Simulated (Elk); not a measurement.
**Energy-loss spectra of TiS2 at finite momentum**

What would EELS show for TiS2 at finite q? The cell comes from an older database entry, whose edges can differ from later determinations, mostly by under a per cent.

Calculated with Elk 11.2.3 (patched build); DFT, PBE, all-electron APW+lo, Dirac cores, scalar-relativistic bands, RPA, finite momentum transfer.

The database entry behind the starting cell is an old determination (1949), so it need not match the best structure at ambient conditions.

### Step 1. Set-up

Symmetry: P-3m1, No. 164, trigonal system. Conventional cell: a = 3.412 Å, b = 3.412 Å, c = 5.695 Å, α = 90.00°, β = 90.00°, γ = 120.00°. Ti has 6 S at 2.43 Å nearest. Nearest to S lie 3 Ti at 2.43 Å. Farther neighbours and most contacts between anions are not listed.

### Step 2. Ground state

First the ground state: is it a metal or has it a gap?

This step: DFT, PBE, all-electron APW+lo, Dirac cores, scalar-relativistic bands, ground state (Elk 11.2.3 (patched build)).

elk.in reads:

```
tasks
  0
  120

xctype
  20

nempty
  14

lorbcnd
  .true.

rgkmax
  7.0

swidth
  0.0018375

maxscl
  100

epsengy
  1e-05

sppath
  './'

avec
  6.447745537210 0.000000000000 0.000000000000
  -3.223872768605 5.583911432361 0.000000000000
  0.000000000000 0.000000000000 10.761990279744

atoms
  2
  'Ti.in'
  1
  0.000000000000 0.000000000000 0.000000000000   0.000 0.000 0.000
  'S.in'
  2
  0.666666666667 0.333333333333 0.750000000000   0.000 0.000 0.000
  0.333333333333 0.666666666667 0.250000000000   0.000 0.000 0.000

ngridk
  11 11 6
```

Command:

```sh
> OMP_NUM_THREADS=4 elk
```

Numbers of over 12 decimals in the logs are rounded to 6 here.

What it wrote:

```text
┌─────────────────────────┐
│ Elk code version 11.2.3 │
└─────────────────────────┘

All units are atomic (Hartree, Bohr, etc.)

┌─────────────────────────────────────────────────┐
│ Ground-state run starting from atomic densities │
└─────────────────────────────────────────────────┘

Lattice vectors :
   6.447745537       0.000000000       0.000000000
  -3.223872769       5.583911432       0.000000000
   0.000000000       0.000000000       10.76199028

Reciprocal lattice vectors :
  0.9744778653      0.5626150579      -0.000000000
[...]
valence                     :    24.00000000
 interstitial                :    4.790904437
 muffin-tins (core leakage)
  species : 1 (Ti)
[...]
species : 2 (S)
   atom 1                    :    14.46559975     (  0.8435946191E-04)
   atom 2                    :    14.46559975     (  0.8435946191E-04)
 total in muffin-tins        :    49.20909556
 total calculated charge     :    53.99904096
 total charge                :    54.00000000
 error                       :   0.9590428227E-03

┌──────────────────────────────┐
│ Self-consistent loop stopped │
└──────────────────────────────┘

Wrote STATE.OUT
[key lines of the parts left out:]
total energy                :     -1652.3506314671
```

Run time: 22 s. Hardware: 4 threads of Arm Neoverse V1, shared host; peak memory 0.13 GiB.

Read-outs, printed or worked out from the files:

```
total energy           : -1652 Ha
Fermi energy           : 5.220 eV
DOS at the Fermi level : 0.4934 states/eV/cell
```

There are states at the Fermi level within the smearing, so the occupations stay smeared.

### Step 3. Loss at finite momentum

The inverse dielectric function at finite momentum is what electrons and inelastic X-rays measure.

This step: DFT, PBE, all-electron APW+lo, Dirac cores, scalar-relativistic bands, RPA, finite momentum transfer (Elk 11.2.3 (patched build)).

Changes to elk.in since step 2:

```diff
@@ -1,4 +1,12 @@
 tasks
-  0
-  120
+  320
+
+fxctype
+  1
+
+gmaxrf
+  2.2
+
+vecql
+  0.272727272727 0.000000000000 0.000000000000
 
@@ -17,9 +25,7 @@
 swidth
-  0.0018375
+  0.0036749
 
-maxscl
-  100
-
-epsengy
-  1e-05
+wplot
+  400 100 0
+  0.0 1.10248
```

Command:

```sh
> OMP_NUM_THREADS=4 elk
```

What it wrote:

```text
┌─────────────────────────────────┐
│ Elk code version 11.2.3 started │
└─────────────────────────────────┘

Info(readinput): the functional depends on the density's gradient
 muffin-tin radial points multiplied by    2.00000
 (not where nrmtscf is given)

┌────────────────────┐
│ Current task : 320 │
└────────────────────┘
Info(checkmt): changed muffin-tin radius of species 1 (Ti) from   2.4000 to   2.3703
Info(checkmt): changed muffin-tin radius of species 2 (S) from   2.2000 to   2.1728

Info(tddftlr):
 Dielectric tensor written to EPSILON_TDDFT.OUT
 Inverse written to EPSINV_TDDFT.OUT
 q-vector (lattice coordinates) :
  0.2727272727       0.000000000       0.000000000
 q-vector length :   0.3068809406

┌──────────────────┐
│ Elk code stopped │
└──────────────────┘
```

Elapsed: 5.6 min, on 4 threads; peak memory 0.15 GiB.

Numbers from this step:

- centre of weight of the strongest loss peak in the window: 22.62 eV

The loss function −Im 1/ε(q,E), q = 0.58 Å⁻¹ has structure finer than the step of the table below, so its rows give means over 1 eV, whole bins alone (the curve runs from 0.075 to 29.9 eV). Peaks (eV: height): 8.0: 0.626, 23.2: 2.15.

|q| = 0.58 Å⁻¹. The momentum lies along (0.87, 0.50, 0.00); sum at mesh points, not converged in k. Table of loss function −Im 1/ε(q,E), q = 0.58 Å⁻¹ by energy loss; means over each step:

| energy loss (eV) | loss function −Im 1/ε(q,E), q = 0.58 Å⁻¹ |
| --- | --- |
| 1 | 0.00989 |
| 2 | 0.0301 |
| 3 | 0.0620 |
| 4 | 0.0930 |
| 5 | 0.126 |
| 6 | 0.169 |
| 7 | 0.295 |
| 8 | 0.477 |
| 9 | 0.232 |
| 10 | 0.225 |
| 11 | 0.253 |
| 12 | 0.318 |
| 13 | 0.405 |
| 14 | 0.446 |
| 15 | 0.546 |
| 16 | 0.780 |
| 17 | 0.980 |
| 18 | 1.08 |
| 19 | 1.19 |
| 20 | 1.36 |
| 21 | 1.50 |
| 22 | 1.73 |
| 23 | 2.08 |
| 24 | 1.83 |
| 25 | 1.48 |
| 26 | 1.05 |
| 27 | 0.774 |
| 28 | 0.591 |
| 29 | 0.479 |

### Step 4. What came out

```
centre of weight of the strongest loss peak in the window (loss at finite momentum, q = 0.58 per Å) : 22.6 eV
```

In words: At q = 0.58 Å⁻¹ the loss function has distinct maxima near 8.0 eV, 17.1 eV, 20.9 eV and 23.2 eV. Heights and fine structure depend on the k-mesh and the broadening typed. The window ends at 30 eV, and stronger loss can lie above it. 

[Machine, clock and banner lines and Python warnings are left out of the logs.]

[Logs are printed without paths, hosts, clocks, repeated set-up lines and the standing remarks that a program may print on its own settings, such as how far it seeks lower states.]

[Hosts, paths, dates, database ids (printed as entryN), source tags and the programs' standing remarks are cut or masked in the printed files.]
